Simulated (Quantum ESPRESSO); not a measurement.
Computed C K edges (Quantum ESPRESSO XSpectra, LDA, excited-electron core hole (neutral cell), supercells with 5.4 to 7.0 Å between holes, Lorentzian half width 0.4 eV up to 4 eV, rising linearly to 1.75 eV at 25 eV (folded afterwards from narrower runs), without spin-orbit coupling) of these absorbers are given in random order:
A. MgNi3C (Pm-3m): 6 Ni at 1.90 Å (octahedral, site symmetry m-3m)
B. Dy3AlC (Pm-3m): 6 Dy at 2.44 Å (octahedral, site symmetry m-3m)
C. TaC (Fm-3m): 6 Ta at 2.22 Å (octahedral, site symmetry m-3m)

Energy from 277.6 eV of photon energy (total-energy differences, less 6.7 eV, the free-atom term for the hole's spin); mean of 1 over the first 20 eV. In the free atom LDA prices this hole about 3 eV below PBE, which is itself good to a few eV.

```
E (eV)  spectrum 1  spectrum 2  spectrum 3
 -2.00        0.07        0.05        0.05
 -1.25        0.10        0.06        0.06
 -0.50        0.17        0.07        0.08
  0.25        0.41        0.10        0.10
  1.00        0.93        0.16        0.17
  1.75        1.37        0.36        0.50
  2.50        0.83        1.29        0.96
  3.25        1.06        0.90        1.24
  4.00        1.56        0.89        1.46
  4.75        1.04        1.53        1.60
  5.50        1.30        1.90        1.32
  6.25        1.77        2.28        0.97
  7.00        1.27        1.50        0.94
  7.75        1.18        1.17        1.02
  8.50        1.48        1.23        1.30
  9.25        1.65        1.43        1.44
 10.00        1.76        1.18        1.55
 10.75        1.54        0.77        1.69
 11.50        1.14        0.46        1.61
 12.25        0.86        0.39        1.39
 13.00        0.72        0.38        1.37
 13.75        0.63        0.40        1.28
 14.50        0.59        0.46        0.99
 15.25        0.56        0.55        0.76
 16.00        0.54        0.67        0.61
 16.75        0.53        0.83        0.52
 17.50        0.54        1.04        0.49
 18.25        0.55        1.21        0.47
 19.00        0.57        1.23        0.40
 19.75        0.59        1.05        0.33
 20.50        0.59        0.83        0.30
 21.25        0.60        0.72        0.32
 22.00        0.64        0.71        0.35
 22.75        0.71        0.73        0.37
 23.50        0.81        0.71        0.37
 24.25        0.87        0.67        0.38
 25.00        0.87        0.61        0.41
 25.75        0.85        0.56        0.48
 26.50        0.84        0.54        0.54
 27.25        0.80        0.53        0.58
 28.00        0.73        0.53        0.63
 28.75        0.65        0.50        0.72
 29.50        0.57        0.47        0.82
 30.25        0.51        0.43        0.90
 31.00        0.44        0.40        0.91
 31.75        0.39        0.36        0.85
```

The database entry behind the starting cell differs from later determinations by our own check (0.1 to 0.3 % short, probably kX units), so it need not match the best structure at ambient conditions.

Which spectrum belongs to which crystal?

Spectrum 1 is B (rising edge 278.3 eV, maxima 1.6 eV (1.42), 6.3 eV (1.78) and 10.0 eV (1.76) above its zero). Spectrum 2 is A (rising edge 279.7 eV, maxima 0.4 eV (1.41), 3.9 eV (2.29) and 6.8 eV (1.45) above its zero). Spectrum 3 is C (rising edge 279.6 eV, maxima 3.1 eV (1.61) and 9.1 eV (1.69) above its zero). After the best relative shift (up to 4 eV allowed) the most alike pair, TaC (Fm-3m) and Dy3AlC (Pm-3m), differs by 28 % r.m.s., the least alike, TaC (Fm-3m) and MgNi3C (Pm-3m), by 57 %. Between 0 and 20 eV on the axis shown, these two part most near 6.2 eV, where MgNi3C (Pm-3m) is higher by 1.3. The rising edges span 1.3 eV, lowest for Dy3AlC (Pm-3m).

The starting moments shrank to 0.00 μB or less, so this is hardly a magnetic state. The run has no spin polarisation, although Dy can carry a moment. Lanthanide 4f electrons are frozen in the core. Lifetime broadening is put in by hand, and intensities beyond about 20 eV depend on it. Some cells keep the holes under 6.5 Å apart, so shapes are probably not fully converged. The structures are entries of the Crystallography Open Database and the Materials Project (computed), used as given.

Measured cost of this study's runs, whether or not they are used above, on shared hosts:

| program | run | level | formula | atoms | k-mesh | cutoff | core hole | hardware | runs | wall time |
| --- | --- | --- | --- | --- | --- | --- | --- | --- | --- | --- |
| Quantum ESPRESSO's pw.x | SCF | LDA | TaC | 2 | 10×10×10 | 43 Ry | – | 4 MPI ranks of Arm Neoverse V1 | 1 | 3.1 s |
| Quantum ESPRESSO's pw.x | SCF | LDA | TaC | 26 | 4×4×4 | 43 Ry | various | 4 MPI ranks of Arm Neoverse V1 | 3 | 9.2 to 12 min each |
| Quantum ESPRESSO's ld1.x | pseudopotential | LDA | TaC | 26 | – | – | XCH | 1 thread of Arm Neoverse V1 | 1 | 0.67 s |
| Quantum ESPRESSO's xspectra.x | absorption spectrum | LDA | TaC | 26 | 5×5×5 | 43 Ry | XCH | 4 MPI ranks of Arm Neoverse V1 | 1 | 6.3 min |
| Quantum ESPRESSO's pw.x | SCF | LDA | Dy3AlC | 5 | 6×6×6 | 43 Ry | – | 4 MPI ranks of Intel Xeon Platinum 8375C at 2.90GHz (Ice Lake) | 1 | 14 s |
| Quantum ESPRESSO's pw.x | SCF | LDA | Dy3AlC | 10 | 5×5×5 | 43 Ry | various | 4 MPI ranks of Intel Xeon Platinum 8375C at 2.90GHz (Ice Lake) | 2 | 35 to 36 s each |
| Quantum ESPRESSO's ld1.x | pseudopotential | LDA | Dy3AlC | 10 | – | – | XCH | 1 thread of Intel Xeon Platinum 8375C at 2.90GHz (Ice Lake) | 1 | 0.77 s |
| Quantum ESPRESSO's xspectra.x | absorption spectrum | LDA | Dy3AlC | 10 | 6×6×6 | 43 Ry | XCH | 4 MPI ranks of Intel Xeon Platinum 8375C at 2.90GHz (Ice Lake) | 1 | 3 min |
| Quantum ESPRESSO's pw.x | SCF | LDA, spin-polarised | MgNi3C | 5 | 7×7×7 | 58 Ry | – | 4 MPI ranks of Arm Neoverse V1 | 1 | 27 s |
| Quantum ESPRESSO's pw.x | SCF | LDA, spin-polarised | MgNi3C | 10 | 7×7×7 | 58 Ry | various | 4 MPI ranks of Arm Neoverse V1 | 3 | 2.1 to 2.2 min each |
| Quantum ESPRESSO's ld1.x | pseudopotential | LDA | MgNi3C | 10 | – | – | XCH | 1 thread of Arm Neoverse V1 | 1 | 0.66 s |
| Quantum ESPRESSO's xspectra.x | absorption spectrum | LDA | MgNi3C | 10 | 8×8×8 | 58 Ry | XCH | 4 MPI ranks of Arm Neoverse V1 | 1 | 14 min |

Each time is that of one step. Some steps read the files of earlier runs, which need not all be listed here.

[Logs are printed without paths, hosts, clocks, repeated set-up lines and the standing remarks that a program may print on its own settings, such as how far it seeks lower states.]

[Hosts, paths, dates, database ids (printed as entryN), source tags and the programs' standing remarks are cut or masked in the printed files.]

[This study's Quantum ESPRESSO runs used version 7.5.]
